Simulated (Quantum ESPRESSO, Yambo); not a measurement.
# PbSe (Clausthalite): G0W0 with Yambo, start to end, part 3 of 3

Aim: the G0W0 gap of PbSe (Clausthalite) on PBE, step by step.

Quantum ESPRESSO 7.5 and Yambo 5.3.0; PBE and many-body steps on it, plane waves. Known limits of the many-body steps: not at the basis limit; model gap, bands may invert with spin-orbit coupling; no spin-orbit coupling; coarse k mesh.

So far. Step 3 (Bands along the symmetry lines): The gap is 0.298 eV, as in the run before at this level. Step 4 (Empty states on the mesh, 4×4×4 mesh, 391 bands): On this mesh the gap is 0.298 eV.

## (6) Screening and self-energy, 4×4×4 mesh, 173 bands, screening to 210.9 eV

Now the one-shot GW correction: screening in the RPA, then the self-energy of the levels asked for.

This step: G0W0 on PBE, plane waves, norm-conserving pseudopotentials.

File gw2.in:

```
HF_and_locXC
gw0
dyson
ppa
em1d
rim_cut
RandQpts= 1000000
RandGvec= 1 RL
EXXRLvcs= 104 Ry
VXCRLvcs= 416 Ry
Chimod= "HARTREE"
% BndsRnXp
 1 | 173 |
%
NGsBlkXp= 15.5 Ry
% LongDrXp
 1 | 1 | 1 |
%
% GbndRnge
 1 | 173 |
%
DysSolver= "n"
ExtendOut
PPAPntXp= 27.21138 eV
% QPkrange
 3 | 3 | 22 | 25 |
 1 | 1 | 22 | 25 |
%
```

On the command line:

```sh
$ OMP_NUM_THREADS=1 mpirun -n 8 yambo -F gw2.in -J gw2 -C gw2 > gw2.log
```

Output:

```text
 Yambo, version 5.3.0

 [02] CORE Variables Setup
 =========================

  [... cell, symmetries and grids as in the set-up ...]

  [02.05] Energies & Occupations
  ==============================

  [X] === General ===
  [X] Electronic Temperature                        :  0.000000  0.000000 [eV K]
  [X] Bosonic    Temperature                        :  0.000000  0.000000 [eV K]
  [X] Finite Temperature mode                       : no
  [X] El. density                                   :  0.80221E+24 [cm-3]
  [X] Fermi Level                                   :  10.89615 [eV]

  [X] === Gaps and Widths ===
  [X] Conduction Band Min                           :  0.297510 [eV]
  [X] Valence Band Max                              :  0.000000 [eV]
  [X] Filled Bands                                  :  23
  [X] Empty Bands                                   :    24   391
  [X] Direct Gap                                    :  0.297510 [eV]
  [X] Direct Gap localized at k                     :  3
  [X] Indirect Gap                                  :  0.297510 [eV]
  [X] Indirect Gap between kpts                     :  3  3
  [X] Last valence band width                       :  3.231584 [eV]
  [X] 1st conduction band width                     :  4.417137 [eV]

 [03] Transferred momenta grid and indexing
 ==========================================

 IBZ Q-points                                      :   8
 BZ  Q-points                                      :   64

 K/Q-points units:
 rlu = crystal or reduced units; cc = cartesian coordinates; iku = interal k-units

 Q [1]          [rlu]:  0.000000  0.000000  0.000000
 Q [2]          [rlu]: -0.51579E-17 -0.51579E-17  0.25000
 Q [3]          [rlu]:  0.10316E-16  0.10316E-16 -0.50000
 Q [4]          [rlu]:  0.93036E-17  0.25000      0.25000
 Q [5]          [rlu]:  0.22598E-16  0.25000      0.50000
 Q [6]          [rlu]:  0.10316E-16  0.25000     -0.25000
 Q [7]          [rlu]: -0.18607E-16 -0.50000     -0.50000
 Q [8]          [rlu]:  0.250000 -0.500000 -0.250000

 [04] Coloumb potential Random Integration (RIM)
 ===============================================

  [04.01] RIM initialization
  ==========================

  * Diagonal components only detected *

  8 x (sBL volume)        :  0.080128 [a.u.]
  sBZ random points       :  1000000
  Points outside the sBZ  :   7987327
  RL volume               :  0.641021 [a.u.]
  Integrated volume       :  0.642038 [a.u.]

  [04.02] RIM integrals
  =====================

  Gamma point sphere radius             :  0.078201 [a.u.]
  Points outside the sphere             :   799513
  [Int_sBZ(q=0) 1/q^2]*(Vol_sBZ)^(-1/3) =:  7.764325
                                 should be <:  7.795600

  Summary of Coulomb integrals for non-metallic bands |Q|[au] RIM/Bare

  Q [1] 0.100000E-4 0.995988 * Q [2] 0.235200 1.066323
  Q [4] 0.271586 1.065367 * Q [6] 0.384081 1.027419
  Q [5] 0.450374 1.020609 * Q [3] 0.470401 1.018019
  Q [7] 0.543172 1.014680 * Q [8] 0.607285 1.011727

 [05] Dipoles
 ============

  [05.01] Setup: observables and procedures
  =========================================

 [06] Dynamic Dielectric Matrix (PPA)
 ====================================

 [SLK-Inversion]  Pools        :  2
 [SLK-Inversion]  BLACS grid   :  2  2

 [WR./gw2//ndb.pp]---------------------------------------------------------------
  Brillouin Zone Q/K grids (IBZ/BZ)                :    8   64    8   64
  RL vectors                                       :   8099 [WF]
  Coulomb cutoff potential                         : none
  Electronic Temperature                           :  0.000000 [K]
  Bosonic    Temperature                           :  0.000000 [K]
  PPA    diel. fun.  energies                      : Perdew, Burke & Ernzerhof(X)+Perdew, Burke & Ernzerhof(C)
  wavefunctions                                    : Perdew, Burke & Ernzerhof(X)+Perdew, Burke & Ernzerhof(C)
  Global Gauge                                     : length
  X matrix size                                    :   459
  X band range                                     :    1  173
  X e/h energy range                               : -1.000000 -1.000000 [eV]
  X Time ordering                                  : R
  X Hxc Kernel                                     : HARTREE
  X Drude frequency                                :  0.000000  0.000000
  X poles                                          :  100.0000 [o/o]
  RL vectors in the sum                            :   8099
  [r,Vnl] included                                 : yes
  Field direction                                  :  0.577350E-5  0.577350E-5  0.577350E-5
  BZ energy Double Grid                            : no
  BZ energy DbGd points                            : 0
  BZ Q point size factor                           : -1.000000
  X Optical Averaged directions                    : none

 [07] Local Exchange-Correlation + Non-Local Fock
 ================================================

 [VXC] Plane waves :   55369
 [EXS] Plane waves :   6975

 QP @ state[ 1 ] K range:  1  1
 QP @ state[ 1 ] b range:  22  25
 QP @ state[ 2 ] K range:  3  3
 QP @ state[ 2 ] b range:  22  25

 [xc] Functional : Perdew, Burke & Ernzerhof(X)+Perdew, Burke & Ernzerhof(C)
 [xc] LIBXC used to calculate xc functional
  PP Number of Atomic Species                      :  2
  NLCC RL compoments                               :   55369
  PP Number of Atomic Species                      :  2
  NLCC RL compoments                               :   55369

 [xc] E_xc :  -41.15684 [Ha]
      E_xc :  -82.31367 [Ry]

  Local XC kind (lXC) : Perdew, Burke & Ernzerhof(X)+Perdew, Burke & Ernzerhof(C)
  Non-Local XC kind (nlXC) : Hartree-Fock

  Corrections @ K [1] :  [eV]
 <22|nlXC|22> = -15.88479  0.60946E-18 <22|lXC|22> = -13.40212 -0.18882E-15
 <23|nlXC|23> = -15.88490 -0.10745E-16 <23|lXC|23> = -13.40212 -0.25266E-20
 <24|nlXC|24> = -7.263896 -0.16604E-17 <24|lXC|24> = -12.07267  0.37764E-15
 <25|nlXC|25> = -7.264127  0.89394E-18 <25|lXC|25> = -12.07267 -0.70806E-16

  Corrections @ K [3] :  [eV]
 <22|nlXC|22> = -16.19089  0.68627E-17 <22|lXC|22> = -13.87785  0.59005E-16
 <23|nlXC|23> = -15.40188  0.11058E-17 <23|lXC|23> = -14.43830 -0.25338E-15
 <24|nlXC|24> = -7.331937 -0.61497E-17 <24|lXC|24> = -10.42884  0.47209E-16
 <25|nlXC|25> = -7.403920  0.66311E-17 <25|lXC|25> = -10.87734  0.47109E-16

 [08] Dyson equation: Newton solver
 ==================================

  [08.01] G0W0 (W PPA)
  ====================

  [  GW  ] Bands range     :    1  173
  [GW/PPA] G damping       :  0.100000 [eV]

  QP @ state[ 1 ] K range:  1  1
  QP @ state[ 1 ] b range:  22  25
  QP @ state[ 2 ] K range:  3  3
  QP @ state[ 2 ] b range:  22  25

   Sc/G bands                                       :    1  173
   Sc/G damping                                     :  0.100000 ev
   Sc bands terminator                              : no
   Sx RL components                                 :   6975

   QP @ state[ 1 ] K range                          :  1  1
   QP @ state[ 1 ] b range                          :  22  25
   QP @ state[ 2 ] K range                          :  3  3
   QP @ state[ 2 ] b range                          :  22  25
   GF energies kind                                 : Perdew, Burke & Ernzerhof(X)+Perdew, Burke & Ernzerhof(C)
   GF WF`s kind                                     : Perdew, Burke & Ernzerhof(X)+Perdew, Burke & Ernzerhof(C)
   Xs energies kind                                 : Perdew, Burke & Ernzerhof(X)+Perdew, Burke & Ernzerhof(C)
   Xs WF`s kind                                     : Perdew, Burke & Ernzerhof(X)+Perdew, Burke & Ernzerhof(C)

 [11] Game Over & Game summary
```

Numbers from this step:

* G0W0 gap on the points computed: 0.3804 eV
* starting gap on the mesh: 0.2975 eV
* k of the valence top: 0, 0, -0.5
* k of the conduction bottom: 0, 0, -0.5
* least direct G0W0 gap on the computed points: 0.3804 eV
* Z at the valence top: 0.7942
* Z at the conduction bottom: 0.8088

The gap on the mesh goes from 0.30 eV to 0.38 eV, a correction of +0.08 eV.

Limits: finite bands, cutoff and mesh; model gap, bands may invert with spin-orbit coupling; no spin-orbit coupling; coarse k mesh. v1 is the top filled band, c1 the lowest empty one. Levels before and after the correction, in eV, zero at the valence-band top of each column:

|  | conduction bottom | valence top |
| --- | --- | --- |
| Kohn-Sham | 0.30 | 0.00 |
| G0W0 | 0.38 | 0.00 |

|  | level | energy (eV) |
| --- | --- | --- |
| Kohn-Sham | (0 0 -0.5) v2 | -1.469 |
| Kohn-Sham | (0 0 -0.5) v1 | 0.000 |
| Kohn-Sham | (0 0 -0.5) c1 | 0.298 |
| Kohn-Sham | (0 0 -0.5) c2 | 1.703 |
| G0W0 | (0 0 -0.5) v2 | -1.678 |
| G0W0 | (0 0 -0.5) v1 | 0.000 |
| G0W0 | (0 0 -0.5) c1 | 0.380 |
| G0W0 | (0 0 -0.5) c2 | 1.911 |

## (7) Where the time went

Times are wall times on the hardware named with each run, good to a factor of about two.

| step | time | memory (GiB) |
| --- | --- | --- |
| ground state | 9.7 s | 0.72 |
| bands along the symmetry lines | 6.7 s | 0.61 |
| empty states on the mesh | 56 s | 1.4 |

## (8) Results

| Property | Result |
| --- | --- |
| PBE gap | 0.30 eV, direct |
| G0W0 gap on the mesh | 0.38 eV |
| GW settings | 4×4×4 mesh, 173 bands, screening to 210.9 eV, Godby-Needs plasmon pole |
| known limits | not at the basis limit; model gap, bands may invert with spin-orbit coupling; no spin-orbit coupling; coarse k mesh |

G0W0 moves the gap on the mesh from 0.30 eV to 0.38 eV (+0.08 eV), with Z of 0.79 and 0.81 at the edges. Only 2 of the mesh's irreducible points were corrected, so a valley elsewhere could overtake. The dearest step here is «screening and self-energy». Bands and cutoff are finite, so the gap is not at the basis limit. The miss can reach some tenths of an eV and take either sign; the mesh is an error of its own. In the G0W0 run levels were corrected at 2 k points alone, so a gap called «on the mesh» is the least over those, and an edge elsewhere would be missed. The 4×4×4 mesh is coarse for this cell, which bears on the long-range parts of exchange and screening. Where an edge is built on 6p states of lead, bismuth or thallium, scalar-relativistic gaps usually stand too wide, by a few tenths to over one eV. With atoms this heavy and so narrow a gap, spin-orbit coupling can invert the bands. These scalar-relativistic gaps are then model values, not to be set against experiment, and a spin-orbit change taken from DFT can't simply be added.

[Paths, hosts, dates, memory and timing lines, banners, echoed tables and standing remarks are left out of the program output.]

[Logs are printed without paths, hosts, clocks, repeated set-up lines and the standing remarks that a program may print on its own settings, such as how far it seeks lower states.]

[Runs of the session that timed out or met a known fault of the program may be left out.]

[Hosts, paths, dates, database ids (printed as entryN), source tags and the programs' standing remarks are cut or masked in the printed files.]
